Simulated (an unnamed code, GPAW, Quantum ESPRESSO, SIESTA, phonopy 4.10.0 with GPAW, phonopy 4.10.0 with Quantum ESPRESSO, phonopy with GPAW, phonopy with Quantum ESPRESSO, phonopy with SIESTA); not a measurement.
# CsI (Pm-3m): modes at Γ in several programs

Wanted: relaxed cell and Γ modes of CsI (Pm-3m), from more than one program.

Main program and level: Quantum ESPRESSO 7.5; DFT LDA, plane waves, GBRV ultrasoft pseudopotentials (first level).

Most raw output is cut from this account.

## 1. The starting structure

The structure is cubic, space group Pm-3m (No. 221). Conventional cell: a = 4.567 Å, b = 4.567 Å, c = 4.567 Å, α = 90.00°, β = 90.00°, γ = 90.00°. Nearest to Cs lie 8 I at 3.95 Å. Nearest to I lie 8 Cs at 3.95 Å. Farther neighbours and most contacts between anions are not listed.

As a file:

```cif
data_structure
_symmetry_space_group_name_H-M 'Pm-3m'
_symmetry_Int_Tables_number 221
_cell_length_a 4.5667
_cell_length_b 4.5667
_cell_length_c 4.5667
_cell_angle_alpha 90.000
_cell_angle_beta 90.000
_cell_angle_gamma 90.000
_cell_volume 95.24
loop_
_atom_site_label
_atom_site_type_symbol
_atom_site_symmetry_multiplicity
_atom_site_Wyckoff_symbol
_atom_site_fract_x
_atom_site_fract_y
_atom_site_fract_z
_atom_site_occupancy
Cs1 Cs 1 a 0.00000 0.00000 0.00000 1
I1 I 1 b 0.50000 0.50000 0.50000 1
```

## 2. A probe with smearing

A cheap run with smearing and empty bands tells whether the crystal has a gap, which sets the smearing width and the k meshes later on.

This step: DFT LDA, scalar-relativistic, plane waves, PAW; PAW set soft_1 (unnamed code).

Contents of input.yaml:

```yaml
crystal:
  lattice:
    - [4.5667, 0.0, 0.0]
    - [0.0, 4.5667, 0.0]
    - [0.0, 0.0, 4.5667]
  atoms:
    - { symbol: Cs, position: [0.0, 0.0, 0.0] }
    - { symbol: I, position: [0.5, 0.5, 0.5] }
kpoints:
  mp_grid: { grid: [4, 4, 4] }
hamiltonian:
  xc: lda
  pseudopotentials: { kind: paw, paw: { folder: soft_1 }, xc_functional: pbe }
scf:
  occupations: { method: gaussian, width: 0.1 }
output:
  forces: true
  stress: true
  eigenvalues: true
```

Run with:

```sh
$ dft run input.yaml --threads 4 --pin off --max-ram 9216MiB --backend cpu --events-out ev --progress --plain --runs-dir out
```

The job ended after 0.53 s (4 threads of Arm Neoverse V1, shared host; peak memory 0.32 GiB).

Worked out from the results:

```yaml
pressure: -1.389 GPa
gap_on_the_k_mesh: 3.527 eV
volume_per_atom: 47.62 Å³
```

A gap of 3.5 eV opens on this mesh, so the crystal is taken as an insulator; the start stands at -1.4 GPa.

## 3. The level's own cell, Quantum ESPRESSO LDA

A level has its own equilibrium cell, which is sought here; levels that aren't relaxed below take the first one's cell. Plane waves with GBRV ultrasoft potentials: the basis doesn't move with the atoms and converges with the cutoff.

This step: DFT LDA, plane waves, GBRV ultrasoft pseudopotentials (Quantum ESPRESSO 7.5).

Contents of relax.py:

```python
import os
import numpy as np
from ase.io import read, write
from ase.calculators.espresso import Espresso, EspressoProfile
from ase.constraints import FixSymmetry
from ase.optimize import BFGS
from ase.filters import FrechetCellFilter

def calculator(label):
    return Espresso(profile=EspressoProfile(command='mpirun -n 4 pw.x -nk 4', pseudo_dir=os.path.abspath('pseudo')), directory=label,
                    pseudopotentials={'Cs': 'Cs.upf', 'I': 'I.upf'}, kpts=(6, 6, 6),
                    input_data=dict(ecutwfc=54.0, ecutrho=324.0, occupations='smearing', smearing='gaussian', degauss=0.002, conv_thr=1e-10,
                                    mixing_beta=0.7, electron_maxstep=200, tprnfor=True, tstress=True))

atoms = read('POSCAR')
atoms.set_constraint(FixSymmetry(atoms, symprec=1e-3))
atoms.calc = calculator('relax')
opt = BFGS(FrechetCellFilter(atoms), trajectory='relax.traj')
if not opt.run(fmax=0.002, steps=80):
    raise RuntimeError('relaxation not converged')
print('cell', atoms.cell.cellpar().round(4), 'volume per atom', round(atoms.get_volume() / len(atoms), 4))
```

Contents of POSCAR:

```
Cs I 
 1.0000000000000000
     4.5667000000000000    0.0000000000000000    0.0000000000000000
     0.0000000000000000    4.5667000000000000    0.0000000000000000
     0.0000000000000000    0.0000000000000000    4.5667000000000000
 Cs  I  
   1   1
Direct
  0.0000000000000000  0.0000000000000000  0.0000000000000000
  0.5000000000000000  0.5000000000000000  0.5000000000000000
```

Run with:

```sh
$ python relax.py
```

Relaxation path:

| step | energy less that of the first step (eV) | volume (Å³) |
| --- | --- | --- |
| 1 | 0.0000 | 95.24 |
| 2 | -0.0077 | 94.36 |
| 3 | -0.0492 | 82.94 |
| 4 | -0.0519 | 85.29 |
| 5 | -0.0520 | 84.94 |

| conventional cell, symmetrised | before | after | change |
| --- | --- | --- | --- |
| a (Å) | 4.567 | 4.396 | -3.7 % |
| b (Å) | 4.567 | 4.396 | -3.7 % |
| c (Å) | 4.567 | 4.396 | -3.7 % |
| volume (Å³/atom) | 47.62 | 42.47 | -10.8 % |

The relaxed structure:

```
CELL_PARAMETERS angstrom
4.39587 0.00000 0.00000
0.00000 4.39587 0.00000
0.00000 0.00000 4.39587
ATOMIC_POSITIONS crystal
Cs 0.00000 0.00000 0.00000
I 0.50000 0.50000 0.50000
```

Worked out from the results:

```
volume per atom : 42.47 Å³
```

The cutoff is raised for this step, since the stress converges more slowly than the forces and a low one would shrink the cell.

## 4. Forces on displaced atoms, Quantum ESPRESSO LDA (own cell)

At the zone centre all cells move alike, so single atoms of the unit cell are moved, by 0.02 Å along the few directions that symmetry leaves unlike.

Contents of forces.py:

```python
import os
import numpy as np
from ase.io import read, write
from ase.calculators.espresso import Espresso, EspressoProfile
from glob import glob

def calculator(label):
    return Espresso(profile=EspressoProfile(command='mpirun -n 4 pw.x -nk 4', pseudo_dir=os.path.abspath('pseudo')), directory=label,
                    pseudopotentials={'Cs': 'Cs.upf', 'I': 'I.upf'}, kpts=(6, 6, 6),
                    input_data=dict(ecutwfc=40.0, ecutrho=240.0, occupations='smearing', smearing='gaussian', degauss=0.002, conv_thr=1e-10,
                                    mixing_beta=0.7, electron_maxstep=200, tprnfor=True, tstress=False))

forces = []
for name in sorted(glob('POSCAR-*')):
    atoms = read(name, format='vasp')
    atoms.calc = calculator(name.replace('POSCAR', 'disp'))
    forces.append(atoms.get_forces())
    print(name, 'energy', round(atoms.get_potential_energy(), 6), 'eV  largest force', round(float(abs(forces[-1]).max()), 5), 'eV/A', flush=True)
np.save('forces.npy', np.array(forces))
```

Contents of POSCAR:

```
Cs I 
 1.0000000000000000
     4.3958684999999988    0.0000000000000000    0.0000000000000000
     0.0000000000000000    4.3958684999999988    0.0000000000000000
     0.0000000000000000    0.0000000000000000    4.3958684999999988
 Cs  I  
   1   1
Direct
  0.0000000000000000  0.0000000000000000  0.0000000000000000
  0.5000000000000000  0.5000000000000000  0.5000000000000000
```

Contents of displace.py:

```python
import phonopy
from phonopy.interface.calculator import read_crystal_structure, write_supercells_with_displacements

cell, info = read_crystal_structure('POSCAR', interface_mode='vasp')
ph = phonopy.Phonopy(cell, supercell_matrix=[1, 1, 1], primitive_matrix='P')
ph.generate_displacements(distance=0.02)
write_supercells_with_displacements('vasp', ph.supercell, ph.supercells_with_displacements)
ph.save('phonopy_disp.yaml')
print(len(ph.supercells_with_displacements), 'displaced supercells of', len(ph.supercell), 'atoms')
```

Run with:

```sh
$ python displace.py
$ python forces.py
```

The largest force component is 0.023 eV/Å. The forces are taken at 40 Ry, well under the cutoff of the relaxation, so they carry a larger basis error.

## 5. Force constants by phonopy, Quantum ESPRESSO LDA (own cell)

Forces over shifts give the constants, symmetry fills in the rest, and the drift of the forces is removed so that the acoustic modes vanish at Γ.

Contents of phonons.py:

```python
import numpy as np
import phonopy

ph = phonopy.load('phonopy_disp.yaml', produce_fc=False, is_nac=False)
f = np.load('forces.npy')
ph.forces = f - f.mean(axis=1, keepdims=True)
ph.produce_force_constants()
ph.symmetrize_force_constants()
ph.run_qpoints([[0, 0, 0]])
print('THz', np.round(ph.qpoints.frequencies[0], 3))
ph.set_irreps([0, 0, 0], degeneracy_tolerance=0.05)
ph.show_irreps()
```

Run with:

```sh
$ python phonons.py
```

Worked out from the results:

```
highest optical zone-centre mode (no LO-TO term) : 68.87 cm⁻¹
lowest optical zone-centre mode                  : 68.87 cm⁻¹
```

No LO-TO term; unit eigenvectors of the mass-weighted matrix. Modes at Γ, with each element's share of the kinetic energy:

```
mode  frequency (cm⁻¹)  symmetry  Cs %  I %
   1               0.0       T1u    51   49
   2               0.0       T1u    51   49
   3               0.0       T1u    51   49
   4              68.9       T1u    49   51
   5              68.9       T1u    49   51
   6              68.9       T1u    49   51
```

Displacements in mode 5 (68.9 cm⁻¹), the largest set to 1:
```
Cs1  0.00  0.00 -0.95
I2   0.00  0.00  1.00
```

The lowest optical mode at Γ lies at 69 cm⁻¹.

## 6. Relaxing the cell, GPAW LDA

A level has its own equilibrium cell, which is sought here; levels that aren't relaxed below take the first one's cell. Plane waves don't move with the atoms and converge with the cutoff; the PAW setups add fixed atomic parts.

This step: DFT LDA, scalar-relativistic, plane waves, GPAW PAW setups (GPAW 26.7.0).

Contents of relax.py:

```python
import os
import numpy as np
from ase.io import read, write
from gpaw import GPAW, PW, FermiDirac
from ase.constraints import FixSymmetry
from ase.optimize import BFGS
from ase.filters import FrechetCellFilter

def calculator(label):
    return GPAW(mode=PW(650), xc='LDA', kpts={'size': (6, 6, 6), 'gamma': True}, occupations=FermiDirac(0.01),
                convergence={'forces': 1e-4, 'density': 1e-7}, maxiter=200, txt=label + '.txt')

atoms = read('POSCAR')
atoms.set_constraint(FixSymmetry(atoms, symprec=1e-3))
atoms.calc = calculator('relax')
opt = BFGS(FrechetCellFilter(atoms), trajectory='relax.traj')
if not opt.run(fmax=0.002, steps=80):
    raise RuntimeError('relaxation not converged')
print('cell', atoms.cell.cellpar().round(4), 'volume per atom', round(atoms.get_volume() / len(atoms), 4))
```

POSCAR is that of step 4.

Run with:

```sh
$ mpirun -n 4 gpaw python relax.py
```

Step by step:

| step | energy less that of the first step (eV) | volume (Å³) |
| --- | --- | --- |
| 1 | 0.0000 | 84.94 |
| 2 | 0.0000 | 85.01 |
| 3 | -0.0003 | 85.58 |

| conventional cell, symmetrised | before | after | change |
| --- | --- | --- | --- |
| a (Å) | 4.396 | 4.407 | +0.3 % |
| b (Å) | 4.396 | 4.407 | +0.3 % |
| c (Å) | 4.396 | 4.407 | +0.3 % |
| volume (Å³/atom) | 42.47 | 42.79 | +0.8 % |

Final coordinates:

```xyz
2
Lattice="4.4069 0.0000 0.0000 0.0000 4.4069 0.0000 0.0000 0.0000 4.4069" Properties=species:S:1:pos:R:3 pbc="T T T"
Cs    0.0000    0.0000    0.0000
I     2.2034    2.2034    2.2034
```

Worked out from the results:

```
volume per atom : 42.79 Å³
```

Its volume is 0.8 % above that of the first level. The cutoff is raised for this step, since the stress converges more slowly than the forces and a low one would shrink the cell.

## 7. Displaced cells, GPAW LDA (own cell)

Contents of forces.py:

```python
import os
import numpy as np
from ase.io import read, write
from gpaw import GPAW, PW, FermiDirac
from glob import glob
from ase.parallel import parprint, world

def calculator(label):
    return GPAW(mode=PW(600), xc='LDA', kpts={'size': (6, 6, 6), 'gamma': True}, occupations=FermiDirac(0.01),
                convergence={'forces': 1e-4, 'density': 1e-7}, maxiter=200, txt=label + '.txt')

forces = []
for name in sorted(glob('POSCAR-*')):
    atoms = read(name, format='vasp')
    atoms.calc = calculator(name.replace('POSCAR', 'disp'))
    forces.append(atoms.get_forces())
    parprint(name, 'energy', round(atoms.get_potential_energy(), 6), 'eV  largest force', round(float(abs(forces[-1]).max()), 5), 'eV/A', flush=True)
if world.rank == 0:
    np.save('forces.npy', np.array(forces))
```

Contents of POSCAR:

```
Cs I 
 1.0000000000000000
     4.4068688000000016    0.0000000000000000    0.0000000000000000
     0.0000000000000000    4.4068688000000016    0.0000000000000000
     0.0000000000000000    0.0000000000000000    4.4068688000000016
 Cs  I  
   1   1
Direct
  0.0000000000000000  0.0000000000000000  0.0000000000000000
  0.5000000000000000  0.5000000000000000  0.5000000000000000
```

displace.py is that of step 4.

Run with:

```sh
$ python displace.py
$ mpirun -n 4 gpaw python forces.py
```

Worked out from the results:

```
net force left over, by displaced cell : 0, 0 eV/Å
```

The largest force component is 0.022 eV/Å.

## 8. From forces to phonons, GPAW LDA (own cell)

phonons.py is that of step 5.

Run with:

```sh
$ python phonons.py
```

Worked out from the results:

- highest optical zone-centre mode (no LO-TO term): 68.34 cm⁻¹
- lowest optical zone-centre mode: 68.34 cm⁻¹

No LO-TO term; unit eigenvectors of the mass-weighted matrix. The modes at Γ (shares of kinetic energy by element, %):

```csv
mode,frequency (cm⁻¹),symmetry,Cs %,I %
1,0.0,T1u,51,49
2,0.0,T1u,51,49
3,0.0,T1u,51,49
4,68.3,T1u,49,51
5,68.3,T1u,49,51
6,68.3,T1u,49,51
```

The highest optical mode goes from 68.9 cm⁻¹ in the first level to 68.3 cm⁻¹, in a cell 0.8 % larger.

## 9. Side by side: Quantum ESPRESSO LDA GBRV ultrasoft 40 (own cell) and GPAW LDA 600 (own cell)

Modes are matched by rank at each shared wavevector, so modes of unlike symmetry can be paired where their order differs.

Numbers from this step:

| Property | Result |
| --- | --- |
| root-mean-square difference | 0.53 cm⁻¹ |
| largest difference | 0.53 cm⁻¹ |

Mode numbers are those of the first run; the acoustic modes at Γ are left out. Frequencies side by side, by row:

```
q (reciprocal lattice)  mode  Quantum ESPRESSO LDA GBRV ultrasoft 40 (own cell) (cm⁻¹)  GPAW LDA 600 (own cell) (cm⁻¹)
                 0 0 0     4                                                     68.87                           68.34
                 0 0 0     5                                                     68.87                           68.34
                 0 0 0     6                                                     68.87                           68.34
```

The largest difference on the solved modes is 0.53 cm⁻¹, 0.77 % of the first level's highest frequency.

## 10. The level's own cell, SIESTA LDA DZP

A level has its own equilibrium cell, which is sought here; levels that aren't relaxed below take the first one's cell. Strictly confined atomic orbitals (DZP) keep the basis small; forces then carry an error of the basis and a ripple from the real-space grid.

This step: DFT LDA, numerical atomic orbitals (DZP), PseudoDojo norm-conserving pseudopotentials converted to PSML (SIESTA 5.4.2).

Contents of relax.py:

```python
import os
import numpy as np
from ase.io import read, write
from ase.units import Rydberg
from ase.calculators.siesta import Siesta
from ase.calculators.siesta.parameters import Species
from ase.constraints import FixSymmetry
from ase.optimize import BFGS
from ase.filters import FrechetCellFilter

def calculator(label):
    return Siesta(label='siesta', directory=label, command='mpirun -n 4 siesta < PREFIX.fdf > PREFIX.out', xc='PW92', basis_set='DZP',
                  energy_shift=0.005 * Rydberg, mesh_cutoff=800 * Rydberg, spin='non-polarized', pseudo_path=os.path.abspath('pseudo'), symlink_pseudos=True,
                  species=[Species(symbol=e, basis_set='DZP', pseudopotential=e + '.psml') for e in ['Cs', 'I']],
                  fdf_arguments={'kgrid.MonkhorstPack': ['6 0 0 0.0', '0 6 0 0.0', '0 0 6 0.0'], 'SCF.DM.Tolerance': 1e-6, 'MaxSCFIterations': 200, 'SCF.MustConverge': True,
                                 'ElectronicTemperature': '0.01 eV', 'SCF.Mixer.Weight': 0.2, 'SCF.Mixer.History': 8, 'Diag.ParallelOverK': True,
                                 'Grid.CellSampling': ['0.5 0.5 0.0', '0.5 0.0 0.5', '0.0 0.5 0.5']})

atoms = read('POSCAR')
atoms.set_constraint(FixSymmetry(atoms, symprec=1e-3))
atoms.calc = calculator('relax')
opt = BFGS(FrechetCellFilter(atoms), trajectory='relax.traj')
if not opt.run(fmax=0.002, steps=80):
    raise RuntimeError('relaxation not converged')
print('cell', atoms.cell.cellpar().round(4), 'volume per atom', round(atoms.get_volume() / len(atoms), 4))
```

Contents of POSCAR:

```
Cs I 
 1.0000000000000000
     4.3958684999999988    0.0000000000000000    0.0000000000000000
     0.0000000000000000    4.3958684999999988    0.0000000000000000
     0.0000000000000000    0.0000000000000000    4.3958684999999988
 Cs  I  
   1   1
Direct
  0.0000000000000000  0.0000000000000000  0.0000000000000000
  0.5000000000000000  0.5000000000000000  0.5000000000000000
```

Run with:

```sh
$ python relax.py
```

Relaxation path:

```
step  energy less that of the first step (eV)  volume (Å³)
   1                                   0.0000        84.94
   2                                  -0.0001        85.04
   3                                  -0.0006        85.99
```

| conventional cell, symmetrised | before | after | change |
| --- | --- | --- | --- |
| a (Å) | 4.396 | 4.414 | +0.4 % |
| b (Å) | 4.396 | 4.414 | +0.4 % |
| c (Å) | 4.396 | 4.414 | +0.4 % |
| volume (Å³/atom) | 42.47 | 43.00 | +1.2 % |

Final coordinates:

```cif
data_structure
_symmetry_space_group_name_H-M 'P 1'
_symmetry_Int_Tables_number 1
_cell_length_a 4.4138
_cell_length_b 4.4138
_cell_length_c 4.4138
_cell_angle_alpha 90.000
_cell_angle_beta 90.000
_cell_angle_gamma 90.000
_cell_volume 85.99
loop_
_atom_site_label
_atom_site_type_symbol
_atom_site_fract_x
_atom_site_fract_y
_atom_site_fract_z
_atom_site_occupancy
Cs1 Cs 0.00000 0.00000 0.00000 1
I2 I 0.50000 0.50000 0.50000 1
```

Worked out from the results:

```yaml
volume_per_atom: 43.00 Å³
```

Its volume is 1.2 % above that of the first level.

(Part 1 of 2 ends here.)

[Host names and launcher messages were left out of these logs when they were recorded.]

[Logs are printed without paths, hosts, clocks, repeated set-up lines and the standing remarks that a program may print on its own settings, such as how far it seeks lower states.]

[Hosts, paths, dates, database ids (printed as entryN), source tags and the programs' standing remarks are cut or masked in the printed files.]
